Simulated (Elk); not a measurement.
# Magnetic state of MnSb from several starts, part 3 of 3

A self-consistent run ends on one state, which hangs on the start. Several orders of MnSb are started in Elk and their energies compared.

Elk 11.2.3 (patched build); PBE; all-electron APW+lo, Dirac cores, scalar-relativistic bands.

So far. Step 5 (Start 4: antiferro q=(0,1/2,1/2) +-+-): It was cut off while still iterating. More time helps where the residual falls; where it has stalled, the mixing must change. Step 6 (Run 5 (no spin polarisation)): It lies 959 meV a seeded atom over the first start.

The database entry behind the starting cell differs from later determinations by our own check (a about 0.5 % long), so it need not match the best structure at ambient conditions.

### 7. An attempt with other settings

An input with a fault is tried, to see how the program answers.

Input file elk.in:

```
tasks
  0

xctype
  20

reducebf
  0.5

epsengy
  1e-05

maxscl
  50

rgkmax
  7.0

nempty
  12

swidth
  0.003

lmaxi
  1

spinpol
  .true.

lmaxapw
  2

lmaxo
  2

sppath
  './'

avec
  7.84236341720 0.00000000000 0.00000000000
  -3.92118170860 6.79168594499 0.00000000000
  0.00000000000 0.00000000000 10.92261700034

atoms
  2
  'Mn.in'
  2
  0.0000000000 0.0000000000 0.0000000000   0.000000 0.000000 -0.262500
  0.0000000000 0.0000000000 0.5000000000   0.000000 0.000000 -0.262500
  'Sb.in'
  2
  0.3333333333 0.6666666667 0.2500000000   0.000000 0.000000 0.000000
  0.6666666667 0.3333333333 0.7500000000   0.000000 0.000000 0.000000

ngridk
  8 8 4
```

Run with:

```console
OMP_NUM_THREADS=2 elk
```

Numbers of over 12 decimals in the logs are rounded to 6 here.

Log:

```text
┌─────────────────────────────────┐
│ Elk code version 11.2.3 started │
└─────────────────────────────────┘

Error(readinput): lmaxo < 3 : 2
```

Wall time 0.01 s (2 threads of Arm Neoverse V2, shared host); peak memory 0.05 GiB.

The program refused the input before any cycle.

The fault put into the input: angular cutoffs far too low.

Cut at l = 2, the expansion in the spheres loses all higher parts of the states and of the density, such as products of d states; lmaxapw 8 and lmaxo 6 are usual.

### 8. Energies of the orders

These are free energies at a smearing of 0.0816 eV, so its entropy term is in the differences. They are divided by the number of seeded atoms, so that cells of unlike size compare. Wavevectors q in the names are fractions of the reciprocal vectors of the first run's cell.

Orders:

```csv
start,final state,typed order kept,energy over the lowest (meV a seeded atom),largest sphere moment (μB),net moment (μB a primitive cell),DOS at the Fermi level (states/eV a primitive cell),mesh matched,CPU time (s)
ferro ++,ferromagnetic,yes,0,3.419,6.709,1.917,yes,565.1
antiferro +-,antiferromagnetic,yes,101.4,3.358,0,3.494,yes,578.9
no spin polarisation,non-magnetic,-,958.5,0,0,10.68,yes,57.97
```

### 9. The lowest state with spin–orbit coupling

Orbital moments arise only with spin–orbit coupling, and measured moments hold them.

The run goes on from the saved lowest state, with the moments along the z axis of the cell.

Changes to elk.in since step 7:

```diff
@@ -1,3 +1,4 @@
 tasks
-  0
+  1
+  15
 
@@ -13,3 +14,3 @@
 maxscl
-  50
+  100
 
@@ -25,3 +26,3 @@
 lmaxi
-  1
+  3
 
@@ -30,7 +31,7 @@
 
-lmaxapw
-  2
+spinorb
+  .true.
 
-lmaxo
-  2
+cmagz
+  .true.
 
@@ -48,4 +49,4 @@
   2
-  0.0000000000 0.0000000000 0.0000000000   0.000000 0.000000 -0.262500
-  0.0000000000 0.0000000000 0.5000000000   0.000000 0.000000 -0.262500
+  0.0000000000 0.0000000000 0.0000000000   0.000000 0.000000 -0.000262
+  0.0000000000 0.0000000000 0.5000000000   0.000000 0.000000 -0.000262
   'Sb.in'
```

Run with:

```console
OMP_NUM_THREADS=2 elk
```

Log:

```text
┌─────────────────────────┐
│ Elk code version 11.2.3 │
└─────────────────────────┘

All units are atomic (Hartree, Bohr, etc.)

┌──────────────────────────────────────────┐
│ Ground-state run resuming from STATE.OUT │
└──────────────────────────────────────────┘

Lattice vectors :
   7.842363417       0.000000000       0.000000000
  -3.921181709       6.791685945       0.000000000
   0.000000000       0.000000000       10.92261700

Species : 1 (Mn)
 muffin-tin radius :    2.400000000
 atomic positions (lattice), magnetic fields (Cartesian) :
  1 :   0.00000000  0.00000000  0.00000000    0.00000000  0.00000000  0.00000000
  2 :   0.00000000  0.00000000  0.50000000    0.00000000  0.00000000  0.00000000

Species : 2 (Sb)
 muffin-tin radius :    2.600000000
 atomic positions (lattice), magnetic fields (Cartesian) :
  1 :   0.33333333 -0.33333333  0.25000000    0.00000000  0.00000000  0.00000000
  2 :  -0.33333333  0.33333333 -0.25000000    0.00000000  0.00000000  0.00000000

Total number of atoms per unit cell :    4
Total muffin-tin volume :    263.0560249
 ratio of muffin-tin to unit cell volume :   0.4521650477

Spin treatment :
 spin-polarised
 spin-orbit coupling
 global magnetic field (Cartesian) :    0.000000000       0.000000000       0.000000000
 collinear magnetisation in z-direction

Number of Bravais lattice symmetries :   24
Number of crystal symmetries         :   12
Crystal has inversion symmetry
Real symmetric eigensolver will be used

k-point grid :      8     8     4
k-point offset :    0.000000000       0.000000000       0.000000000
k-point set is reduced with full crystal symmetry group
Total number of k-points :       36

Muffin-tin radius times maximum |G+k| :    7.000000000
 using average radius
Maximum |G+k| for APW functions       :    2.800000000
Maximum (1/2)|G+k|²                   :    3.920000000
Maximum |G| for potential and density :    12.00000000
Constant for pseudocharge density :    8
 order of it for each species :   15  15
 order of it for pair densities of each species (exact exchange by exxq0 0: 15) :    9  11
Radial integration step length :    1

G-vector grid sizes :     30    30    42
Number of G-vectors :    16943

Maximum angular momentum used for
 APW functions            :    8
 outer part of muffin-tin :    6

Number of empty states         :     48
Total number of valence states :    158
Total number of core states    :     92

Third-order local-orbitals added for an l without core states : T
Total number of local-orbitals :     76

Exchange-correlation functional :     20     0     0
 Perdew-Burke-Ernzerhof, Phys. Rev. Lett. 77, 3865 (1996)
 gradient requirement :    1
 generalised gradient approximation (GGA)

Smearing type :    3
 Fermi-Dirac
Smearing width :   0.3000000000E-02
Effective electronic temperature (K) :    947.3250744

Mixing type :    3
 Broyden mixing, J. Phys. A: Math. Gen. 17, L317 (1984)

Potential read in from STATE.OUT

┌──────────────────────────────┐
│ Self-consistent loop started │
└──────────────────────────────┘

[... earlier loops left out ...]

┌─────────────────┐
│ Loop number : 9 │
└─────────────────┘

[key lines of the parts left out:]
total energy                :     -15284.578191795
```

Run time: 3.3 min. Hardware: 2 threads; peak memory 0.29 GiB.

The run was cut off at its time limit.

It was cut off while still iterating. More time helps where the residual falls; where it has stalled, the mixing must change.

### 10. Outcome

| Item | Value |
| --- | --- |
| lowest state found | ferromagnetic (typed ferro ++) |
| largest site moment | 3.42 μB |
| next state | antiferromagnetic, 101 meV a seeded atom higher |
| energy gained by spin polarisation | 959 meV a seeded atom |

The lowest state found is ferromagnetic, reached from the start ferro ++, with moments up to 3.42 μB. The next state costs 101 meV a seeded atom. Forming the largest moments gains far more than ordering them, so they should outlast the ordering temperature. 2 starts gave no converged result and are missing from the ranking; a lower order may hide there. This is the lowest of 3 finished starts, no proof of the ground state.

[Logs and program files are shortened in this print: banners, set-up blocks, solver, clock and traceback lines can be left out without a mark of their own.]

[Logs are printed without paths, hosts, clocks, repeated set-up lines and the standing remarks that a program may print on its own settings, such as how far it seeks lower states.]

[Hosts, paths, dates, database ids (printed as entryN), source tags and the programs' standing remarks are cut or masked in the printed files.]

[Where a cell is said to come from a database of computed structures, the database is the Materials Project.]
